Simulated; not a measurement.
# Bands by layer and vacuum level of the (211) face of bcc Rb (8-atom slab), part 3 of 3

Aim: the bands that angle-resolved photoemission would see on the (211) face of bcc Rb (8-atom slab), and the vacuum level.

DFT, PBEsol, plane-wave PAW, default files, scalar-relativistic.

So far: The structure; Relaxation; Layer-resolved bands, DOS and potential.

### Step 3. Layer-resolved bands, DOS and potential (continued)

Sums over each group's atoms; left-over states aren't shared out by site. Site centres, by row:

| group | element | shell | occupied states | centre of occupied part (eV) | centre up to the window's top (eV) |
| --- | --- | --- | --- | --- | --- |
| layer 1 | Rb | 4s | 1.993 | -29.11 | -29.11 |
| layer 1 | Rb | 5s | 0.9729 | -1.025 | -0.1051 |
| layer 1 | Rb | 4p | 5.987 | -13.2 | -13.2 |
| layer 2 | Rb | 4s | 1.992 | -28.9 | -28.9 |
| layer 2 | Rb | 5s | 0.9961 | -1.2 | -0.2375 |
| layer 2 | Rb | 4p | 5.983 | -12.99 | -12.99 |
| layer 3 | Rb | 4s | 1.989 | -28.83 | -28.83 |
| layer 3 | Rb | 5s | 0.9839 | -1.34 | -0.3202 |
| layer 3 | Rb | 4p | 5.98 | -12.92 | -12.92 |
| middle | Rb | 4s | 3.98 | -28.82 | -28.82 |
| middle | Rb | 5s | 1.982 | -1.292 | -0.2961 |
| middle | Rb | 4p | 11.96 | -12.91 | -12.91 |
| other layers | Rb | 4s | 5.974 | -28.95 | -28.95 |
| other layers | Rb | 5s | 2.953 | -1.189 | -0.2199 |
| other layers | Rb | 4p | 17.95 | -13.04 | -13.04 |

Window up to 3.7 eV. Shell moments, by row:

| element | shell | occupied states an atom | centre of occupied part (eV) | rms width of occupied part (eV) | centre up to the window's top (eV) | rms width up to the window's top (eV) |
| --- | --- | --- | --- | --- | --- | --- |
| Rb | 4s | 1.991 | -28.91 | 0.1601 | -28.91 | 0.1601 |
| Rb | 5s | 0.986 | -1.215 | 3.124 | -0.2388 | 2.53 |
| Rb | 4p | 5.983 | -13.01 | 0.1654 | -13.01 | 0.1654 |
| Rb | 5p* | 0.04112 | -0.4699 | 0.418 | 2.321 | 0.9107 |

Recipe: projected DOS times atomic cross section and asymmetry factor (linear light, 0° from the polarisation), occupied states only, Fermi edge at 20 K, a Lorentzian width of 0.05 eV growing by 0.03 eV per eV of binding energy, and a resolution of 0.3 eV. Each atom is damped by exp[−depth/(λ cos θ)], θ = 0° from the normal, λ from the universal curve. Curves are cut 10 eV under the photon energy, above any shell that the free atom's threshold puts out of reach, or at the lower edge of the window: 11.2 eV at 21.2 eV, 30 eV at 100 eV, 30 eV at 1486.7 eV, 30 eV at 5414.7 eV and 30 eV at 8047.8 eV. A star in tables and legends marks shells that hold the states left over by the projection (0.3 % of the filled ones), a stand-in for orbitals that the files don't project on. Matrix elements of the solid and inelastic losses aren't modelled, nor non-dipole terms, which matter above 3 keV.

How the area divides among the shells (%):

| shell | 21.2 eV | 100 eV | 1486.7 eV | 5414.7 eV | 8047.8 eV |
| --- | --- | --- | --- | --- | --- |
| Rb 4s | 0.0 | 58.6 | 28.2 | 46.6 | 55.2 |
| Rb 5s | 90.5 | 2.5 | 0.9 | 1.4 | 1.7 |
| Rb 4p | 0.0 | 38.9 | 70.9 | 52.0 | 43.2 |
| Rb 5p* | 9.5 | 0.0 | 0.0 | 0.0 | 0.0 |

Cross sections used, in Mb an electron:

| shell | 21.2 eV | 100 eV | 1486.7 eV | 5414.7 eV | 8047.8 eV |
| --- | --- | --- | --- | --- | --- |
| Rb 4s | - | 0.089 | 0.0017 | 1.3e-4 | 5.6e-5 |
| Rb 5s | 0.019 | 0.0065 | 9.0e-5 | 7.0e-6 | 2.9e-6 |
| Rb 4p | - | 0.047 | 0.0014 | 5.6e-5 | 1.8e-5 |
| Rb 5p* | 0.049 | 0.0016 | 3.9e-5 | 1.6e-6 | 5.0e-7 |

Regions along c: top from 20.5 to 27.6 Å, middle from 12.9 to 19.2 Å.

States with weight above 0.08 nearest the zero at (½,0) of the zone, within the window kept, -2.0 to 3.9 eV (levels that the program groups as degenerate share a row):

| E (eV) | weight, total | weight, top | weight, middle |
| --- | --- | --- | --- |
| -0.19 | 1.00 | 0.15 | 0.51 |
| -0.14 | 1.00 | 0.12 | 0.59 |
| 0.01 | 1.00 | 0.27 | 0.25 |
| 0.11 | 1.00 | 0.33 | 0.13 |
| 0.37 | 1.00 | 0.34 | 0.28 |
| 0.55 | 1.00 | 0.32 | 0.34 |
| 0.93 | 1.00 | 0.29 | 0.28 |
| 1.03 | 1.00 | 0.19 | 0.49 |
| 1.23 | 1.00 | 0.14 | 0.52 |
| 1.24 | 1.00 | 0.20 | 0.36 |

States with weight above 0.08 nearest the zero at Γ of the zone, within the window kept, -2.0 to 3.9 eV (levels that the program groups as degenerate share a row):

| E (eV) | weight, total | weight, top | weight, middle |
| --- | --- | --- | --- |
| -1.19 | 1.00 | 0.32 | 0.34 |
| -0.55 | 1.00 | 0.25 | 0.34 |
| 0.14 | 1.00 | 0.30 | 0.21 |
| 0.30 | 1.00 | 0.13 | 0.56 |
| 0.64 | 1.00 | 0.34 | 0.14 |
| 0.77 | 1.00 | 0.34 | 0.25 |
| 0.81 | 1.00 | 0.12 | 0.58 |
| 0.92 | 1.00 | 0.28 | 0.20 |
| 1.09 | 1.00 | 0.34 | 0.31 |
| 1.13 | 1.00 | 0.28 | 0.38 |

States with weight above 0.08 nearest the zero at (0,½) of the zone, within the window kept, -2.0 to 3.9 eV (levels that the program groups as degenerate share a row):

| E (eV) | weight, total | weight, top | weight, middle |
| --- | --- | --- | --- |
| 0.24 | 2.00 | 0.24 | 1.18 |
| 0.38 | 2.00 | 0.44 | 0.72 |
| 0.52 | 2.00 | 0.56 | 0.47 |
| 0.69 | 2.00 | 0.64 | 0.32 |
| 0.95 | 2.00 | 0.36 | 1.18 |
| 1.04 | 2.00 | 0.64 | 0.59 |
| 1.37 | 2.00 | 0.51 | 0.71 |
| 1.46 | 2.00 | 0.69 | 0.44 |
| 1.71 | 2.00 | 0.82 | 0.19 |
| 2.12 | 2.00 | 0.58 | 0.47 |

States with weight above 0.08 nearest the zero at (½,½) of the zone, within the window kept, -2.0 to 3.9 eV (levels that the program groups as degenerate share a row):

| E (eV) | weight, total | weight, top | weight, middle |
| --- | --- | --- | --- |
| -1.24 | 2.00 | 0.30 | 1.05 |
| -0.96 | 2.00 | 0.65 | 0.32 |
| -0.53 | 2.00 | 0.64 | 0.65 |
| -0.01 | 2.00 | 0.46 | 0.75 |
| 0.78 | 2.00 | 0.67 | 0.33 |
| 1.26 | 2.00 | 0.65 | 0.54 |
| 1.72 | 2.00 | 0.55 | 0.42 |
| 2.20 | 2.00 | 0.46 | 0.70 |
| 2.47 | 2.00 | 0.26 | 0.88 |
| 2.54 | 2.00 | 0.71 | 0.14 |

The largest force component on a free atom is 0.002 eV/Å, so the atoms are at rest for these settings too. At the Fermi level the DOS is 7.29 states/eV a cell, and on the broadened curves Rb 5s holds 90 % of the total there.

### Step 4. Results

| Property | Result |
| --- | --- |
| work function | 2.16 eV |
| states held at the top | 2.58 eV at (½,0) (40 % on each face); 2.68 eV at (½,½) (46 % on each face) |

In words: The Fermi level of the (211) face of bcc Rb (8-atom slab) lies 2.16 eV below the vacuum. 2 levels of weight over 0.3 between −3.0 and 3.0 eV at the labelled points keep to the outer layers (over 36 % in the top region, under 6 % in the middle), as surface states do (in so thin a slab a quantum-well level with a node in the middle can look the same); of these the nearest to the zero is at 2.58 eV ((½,0)), an empty state that only inverse or two-photon photoemission would see. At 21.2 eV the valence spectrum has its highest listed peak within 10.8 eV at 0.3 eV (Rb 5s). The shell named is the one with most of the intensity, cross sections included, not always the one with most states there. In the main run, from 1486.7 eV towards hard X-rays the Rb 4s share grows by 27 points, as its cross section falls more slowly with photon energy than those of the shells it gains on. Small or evenly spaced maxima in the DOS and spectra can be ripples of the k-mesh or the slab's few quantum-well levels.

Measured cost of the runs behind these results (PBEsol, Rb, 8 atoms, cutoff 420 eV), all on 4 threads of Intel Xeon at 2.70GHz, shared host:

| run | k-mesh | wall time |
| --- | --- | --- |
| relaxation of atoms | 10×10×1 | 4 min |
| SCF, states at listed k-points, fields at the nuclei and DOS | 12×12×1 | 2.8 min |

[Hosts, paths, dates, database ids (printed as entryN), source tags and the programs' standing remarks are cut or masked in the printed files.]

[Maps of the electrostatic potential energy from the program leave out the sawtooth potential of an applied field or a dipole correction, so their vacuum need not be flat; work functions include it.]
